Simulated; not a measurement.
# Charge state −1 of P_Mg in MgF2 (P4_2/mnm), part 2 of 2

Aim: the structure, spin and electronic states of P_Mg in MgF2 (P4_2/mnm) with charge −1. The model is a cell of 72 host atoms with 1 Mg taken out and 1 P put in.

Plane-wave PAW DFT, PBEsol; relaxation and single points of a defect supercell at fixed charge in a uniform background.

So far. Step 2 (Relaxing the atoms, PBEsol): Among the bonds that opened: F34–P68 2.00 to 2.85 Å; F48–P68 2.00 to 2.85 Å.

### Step 3. Single point on the relaxed structure

Level of this step: plane-wave PAW DFT, PBEsol; single point of a charged defect supercell on the structure relaxed with PBEsol; PAW set soft_1.

Defect states can disperse in a cell of this size, so the energy is taken again at a 2×2×2 shifted mesh, on the relaxed structure. This run also reports how far each state near the gap is spread.

The sampling is now a 2×2×2 shifted mesh.

qm1.point/input.yaml reads:

```yaml
crystal:
  checkpoint: "../qm1.relax.run"
  host: checkpoint
total_charge: -1
basis:
  ecutwfc: 420
  xc_grid: 2
hamiltonian:
  xc: pbesol
  pseudopotentials: { kind: paw, paw: { folder: soft_1 }, xc_functional: pbe }
kpoints:
  mp_grid: { grid: [2, 2, 2], shift: [0.5, 0.5, 0.5] }
scf:
  occupations: { method: fermi_dirac, width: 0.01 }
  max_iter: 60
output:
  forces: true
  eigenvalues: true
  charged_corrections:
    epsilon: [2.03, 2.03, 2.06]
    static_epsilon: [5.73, 5.73, 4.84]
    defect_position: [0.5, 0.5, 0.666667]
  eigenstates: { localisation: true }
  populations: true
  band_densities: [{ bands: [v1, v1] }, { bands: [c1, c1] }]
  write_density: true
  write_potential: true
  volumetric_format: npy
  elf: true
checkpoint:
  read: "../qm1.relax.run"
  write: "../qm1.point.run"
  compress: false
  write_wavefunctions: false
  write_every: 100000
```

Command:

```sh
$ dft run input.yaml --threads 4 --pin off --max-ram 15073MiB --backend cpu --events-out ev --progress --plain --runs-dir out
```

Numbers of over 12 decimals in the logs are rounded to 6 here.

What it wrote:

```text
[...]
crystal.checkpoint: the structure is that of <dir>, a `relax` run, at its step 13: its result, under pbesol at a charge of -1 e; 72 atoms read, 0 with a starting moment; crystal.structure_sha256 for this input is
[...]
Crystal: 72 atoms, lattice volume = 791.292 Å³
Basis set: ecut = 420 eV, 15483 PW (Γ), exchange–correlation on 128×128×128 points (8 copies of the dense FFT grid, shifted against one another)
Bands: 358, of which v1, the nominal top of the filled ones, is band 286 counted from 1 (285 counted from 0)
Symmetry: 1 space group operations
[...]
k-points: 4 of 8 (time reversal used)
[...]
Stability of the state it starts from, as read at its close in the unpolarized treatment: not read negative (Ritz values of 1 − χ₀K, real part plus size of imaginary part, from 1.0 to 1.1, by its mixing steps under no symmetry)
[...]
iter 1 solved again at ethr=4.57e-8 eV; its pass at ethr=3.10e-3 eV (dr2=2.62e-4 eV) is discarded
[...]
SCF iter   4: F=-83242.651796 eV  HF=-83242.651796 eV  |F-HF|=2.84e-9  |Δ(HF+E_count)|=   8.02e-9  Δρ=1.70e-6  dr2=2.54e-8  ethr=1.75e-11  ⟨swp⟩=12.8  Hψ=9712  notcnv=0
SCF 1 converged in 4 iterations: F = -83242.651796 eV  dr2 = 2.54e-8
[...]
SCF converged after 4 iterations
Free energy (F): -83242.651796 eV
[...]
Internal energy: -83242.651796 eV  (E = F + TS)
E sigma→0 (E₀):  -83242.651796 eV
Fermi energy:    8.361575 eV
[...]
--- Forces (eV/Å), atoms counted from 1 ---
  atom   1  Mg    -0.00033605     0.00006246     0.00055594
  atom   2  Mg    -0.00156270     0.00054160     0.00343084
  [... 12 atoms left out ...]
  atom  15  F      0.00013374    -0.00149094    -0.00541825
  [... 12 atoms left out ...]
  atom  28  F     -0.00053589    -0.00330645     0.00425540
  [... 5 atoms left out ...]
  atom  34  F      0.01879308    -0.00949877    -0.00131823
  [... 13 atoms left out ...]
  atom  48  F     -0.01726442     0.00506565     0.00206270
  [... 4 atoms left out ...]
  atom  53  F      0.00222436     0.00704226     0.00092532
  atom  54  F      0.00210860     0.00051996    -0.00489479
  [... 1 atom left out ...]
  atom  56  Mg    -0.00428874     0.00445024    -0.00212910
  [... 5 atoms left out ...]
  atom  62  Mg     0.00311739    -0.00410479     0.00182273
  [... 5 atoms left out ...]
  atom  68  P     -0.00001455    -0.00000427     0.00102768
  [... 2 atoms left out ...]
  atom  71  F     -0.00063141     0.00025608     0.00477122
  [... 1 atom left out ...]
  max |Σ_I F_I| component: 4.14e-6 eV/Å
[...]
F Makov-Payne    = n/a  (the rows are of the electrons' constant alone; dft place-levels tells what screens the charge)
[...]
--- Band table (eV) ---
[...]
[... further k-points left out ...]
--- Löwdin populations: 72 sites ---
  site symbol       q [e]
     0     Mg      8.3468
     1     Mg      8.3466
  [... 12 atoms left out ...]
    14      F      7.6364
  [... 12 atoms left out ...]
    27      F      7.6344
  [... 5 atoms left out ...]
    33      F      7.7863
  [... 13 atoms left out ...]
    47      F      7.7862
  [... 4 atoms left out ...]
    52      F      7.7766
    53      F      7.6348
  [... 1 atom left out ...]
    55     Mg      8.3544
  [... 5 atoms left out ...]
    61     Mg      8.3545
  [... 5 atoms left out ...]
    67      P      4.7056
  [... 2 atoms left out ...]
    70      F      7.6367
  [... 1 atom left out ...]
  spilling = 0.004386 (of n_electrons = 572.000000)
--- Band densities, each state counted as filled ---
  window                                       electrons  max residual (eV)  cut levels
  bands: [v1, v1]                               2.000000             1.5e-9           0
  bands: [c1, c1]                               2.000000             1.7e-4           0
```

It took 86 s on 4 threads of Arm Neoverse V1, shared host; peak memory 4.8 GiB.

Reading the cycles: dr2 is the Hartree energy of the density residual (eV), the measure of convergence; HF is the Harris–Foulkes estimate of the energy, which meets the free energy F at convergence.

Under PBEsol at a 2×2×2 shifted mesh the largest force component on this structure is 0.02 eV/Å.

States next to the filling edge at the first k-point, on the run's own zero (eigenstates.tsv). The participation number counts the atoms that a state is spread over, of 72; bands count from 0.

| spin | band | energy (eV) | occupation | participation | largest share on | share |
| --- | --- | --- | --- | --- | --- | --- |
| both | 280 | 2.644 | 2.00 | 4.7 | F48 | 0.33 |
| both | 281 | 2.681 | 2.00 | 3.9 | F48 | 0.36 |
| both | 282 | 2.708 | 2.00 | 6.0 | F34 | 0.28 |
| both | 283 | 2.740 | 2.00 | 4.7 | F34 | 0.30 |
| both | 284 | 3.596 | 2.00 | 7.0 | P68 | 0.27 |
| both | 285 | 7.443 | 2.00 | 2.3 | P68 | 0.66 |
| both | 286 | 9.306 | 0.00 | 4.3 | P68 | 0.45 |
| both | 287 | 9.475 | 0.00 | 5.4 | P68 | 0.40 |
| both | 288 | 10.043 | 0.00 | 25.6 | P68 | 0.16 |
| both | 289 | 11.069 | 0.00 | 57.3 | P68 | 0.03 |
| both | 290 | 11.172 | 0.00 | 55.7 | F5 | 0.03 |

Under PBEsol at the first k-point of a 2×2×2 shifted mesh, the highest filled state is spread over 2 of 72 atoms, and the lowest empty one, 1.86 eV above it, is spread over 4 of 72 atoms.

Valence electrons by atom (Löwdin), nearest atoms first, with the excess over far atoms of the same element, which can also hold differences between inequivalent host sites (the log counts sites from 0):

| atom | distance from the centre (Å) | electrons | excess |
| --- | --- | --- | --- |
| P68 | 0.00 | 4.706 | - |
| F15 | 2.06 | 7.636 | -0.141 |
| F71 | 2.06 | 7.637 | -0.141 |
| F28 | 2.09 | 7.634 | -0.143 |
| F54 | 2.09 | 7.635 | -0.143 |
| F48 | 2.85 | 7.786 | 0.009 |
| F34 | 2.85 | 7.786 | 0.009 |
| Mg62 | 3.06 | 8.354 | 0.007 |

Smooth density of the highest filled band in the ab plane at fractional z = 0.667, through the centre, with atoms of Mg and F and P within 0.45 Å of it.

Ten steps, logarithmic in the rise over the least value, from '_' (0.00 Å⁻³) to '@' (0.27 Å⁻³), each cell a mean:
```
____________________________________________________
____________________________________________________
________________....________________________________
________________..--::______________________________
________________..--..______________________________
________________________..______....________________
__________________..::::::::__..====..______________
______..::..____::--==++++==::..**##--..____________
________::..__..--==**####**==..==**++::____________
______________::--++##@@@@%%++..__::::..____________
______________::==**%%@@@@%%====--::________________
______________..--**%%@@%%**####**==::______________
________________::==++++++%%@@@@##++--..____________
________________......--##@@@@@@##++--..____________
____________..--++--..--**%%%%##**==::..__....______
____________..--**##==..==****++==--::____::::..____
________________--**==__::--==--::::..______________
________________..::..____......____________________
________________________________....________________
________________________________----________________
________________________________..::..______________
__________________________________..________________
____________________________________________________
____________________________________________________
```
Columns run along a (9.3 Å), rows up along b (9.3 Å). Atoms in or near the plane, at fractional coordinates: Mg at (0.00, 0.00), F at (0.34, 0.35), F at (0.15, 0.15), Mg at (0.00, 0.50), F at (0.35, 0.85), F at (0.15, 0.66), Mg at (0.50, 0.00), F at (0.85, 0.34), F at (0.65, 0.15), P at (0.50, 0.50), F at (0.85, 0.85), F at (0.66, 0.65).

Smooth density of the lowest empty band in the ab plane at fractional z = 0.667, through the centre, with atoms of Mg and F and P within 0.45 Å of it.

Ten steps, logarithmic in the rise over the least value, from '_' (0.00 Å⁻³) to '@' (0.20 Å⁻³), each cell a mean:
```
____________________________________________________
____________________________________________________
__________________..________________________________
________________--==::____________________....______
________________::--..______________________________
______________________....______......______________
______________....::::::::::____::--..______________
______..==::__..::--======--::__==**==..____________
______::==::__::--==******++--..==##**::____________
________..__..::==**##%%%%##==::::==--..____________
____________..--==**%%@@@@##++**++--..______________
____________..::==**%%@@%%**%%%%##++--..____________
______________..--++####**%%@@@@%%**==::..__________
________________..::--==**%%@@@@##++==::____________
______________--**++..::++##%%##**==--..__::::______
____________..--##**::..--++++++==--::..__====..____
______________..--++::__::--------::::..__::..______
________________..::______..::......________________
________________________________....________________
______....______________________====::______________
______....______________________::::________________
____________________________________________________
____________________________________________________
____________________________________________________
```
Columns run along a (9.3 Å), rows up along b (9.3 Å). Atoms in or near the plane, at fractional coordinates: Mg at (0.00, 0.00), F at (0.34, 0.35), F at (0.15, 0.15), Mg at (0.00, 0.50), F at (0.35, 0.85), F at (0.15, 0.66), Mg at (0.50, 0.00), F at (0.85, 0.34), F at (0.65, 0.15), P at (0.50, 0.50), F at (0.85, 0.85), F at (0.66, 0.65).

Valence density in the ab plane at fractional z = 0.667, through the centre, with atoms of Mg and F and P within 0.45 Å of it. It is the smooth field of the valence electrons, not physical close to the nuclei.

Ten steps, logarithmic in the rise over the least value, from '_' (0 e/Å³) to '@' (23 e/Å³), each cell a mean:
```
%%**..____________....--##%%**..____________....--##
--..__________..----::..::--..__________..----::..::
____________..--**##++::..____________..--**##++--..
____________..==##%%**--______________..==##%%##--..
____________..--++**++::______________..--++**++::__
____........__..::--::__________..........::--::..__
__..--++++--..________________::==++==::____________
__::++##%%++::______________..--##%%**--..__________
__::++####++::__________......--##%%**--..__________
....--++++--..______..::::::::::==++==::____________
##==........________..::::::::::::::..__________::**
@@##::______________..::....::::..______________==%%
%%**..____________....::::::::::..____________..--##
==::__________..----::::::::::::..______..::--::::--
____________..==**##==::........________::++##++--..
____________::++%%%%**::..____________..--##%%##==..
____________..==****==..______________..--++##++--__
______..........::--::__________......__..::--::..__
____::==++--..________________::====--..____________
__..==##%%++::______________..==####**::____________
__::++##%%++::______________..==##%%**--____________
....--++++--..____________....--++++==..____________
**==........__________..++**==....::..__________::++
@@##::________________==@@@@##..________________==@@
```
Columns run along a (9.3 Å), rows up along b (9.3 Å). Atoms in or near the plane, at fractional coordinates: Mg at (0.00, 0.00), F at (0.34, 0.35), F at (0.15, 0.15), Mg at (0.00, 0.50), F at (0.35, 0.85), F at (0.15, 0.66), Mg at (0.50, 0.00), F at (0.85, 0.34), F at (0.65, 0.15), P at (0.50, 0.50), F at (0.85, 0.85), F at (0.66, 0.65).

From the caveats of place-levels on the PBEsol run of this state at a 2×2×2 shifted mesh, each cut to its opening words:

- charge −1: its alignment with the host at atomic sites is doubtful: the mean over the far sites moves by +0.1055 eV from their farther parts to their nearer, more than [...]
- charge −1: the far atoms show a dipole or second moment of the defect's charge, for which the correction takes or leaves out 0.058 eV: further moments aren't read, and [...]
- charge −1: its displacements don't fall off away from the defect: farther atoms stand 0.026 Å off the host's places

### Step 4. Results

- charge: −1
- total moment: none, the run has no spin polarisation
- energy gained in the first finished relaxation of this state as set up: 4.54 eV, from the randomly displaced start
- largest displacement from the ideal sites: 0.94 Å
- neighbours of P68: F 2.06, F 2.06, F 2.09, F 2.09, F 2.85, F 2.85 Å
- correction by place-levels, image charge and alignment (PBEsol): 0.33 eV
- move of P68 off its site: 0.00 Å
- highest filled state at the first k-point: spread over 2 of 72 atoms
- lowest empty state at the first k-point: 1.86 eV above it, spread over 4 of 72 atoms

At charge −1 the cell relaxes by 4.54 eV from its start (a figure that depends in part on that start) in its first finished relaxation; after the last one (PBEsol) atoms stand up to 0.94 Å from the ideal sites; at the first k-point the highest filled state is spread over 2 of 72 atoms and the lowest empty one lies 1.86 eV above it. place-levels (PBEsol) holds charge −1 at 0 μB, and puts (0/−1) at 5.78 eV above the valence top, with a gap of 6.89 eV. The energy fell by 4.541 eV from the randomly displaced start; against the sites as typed, F48 ends farthest off, by 0.94 Å, once the mean shift is taken out. Against a neutral run at the same places, place-levels reads the difference in charge as narrow (1.12 Å where it is widest against the cell, wide from 1.59 Å); the carrier so read can be that of either run. What this leaves open: PBEsol makes the gap too small and tends to spread out bound carriers.

[Logs are printed without paths, hosts, clocks, repeated set-up lines and the standing remarks that a program may print on its own settings, such as how far it seeks lower states.]

[Hosts, paths, dates, database ids (printed as entryN), source tags and the programs' standing remarks are cut or masked in the printed files.]

[A defect's name tells the site on which it was built; relaxed atoms can leave that site.]

[For some hosts the program warned that the k-mesh of the response run may be too coarse for force constants and the static dielectric constant; such warnings are not shown here.]
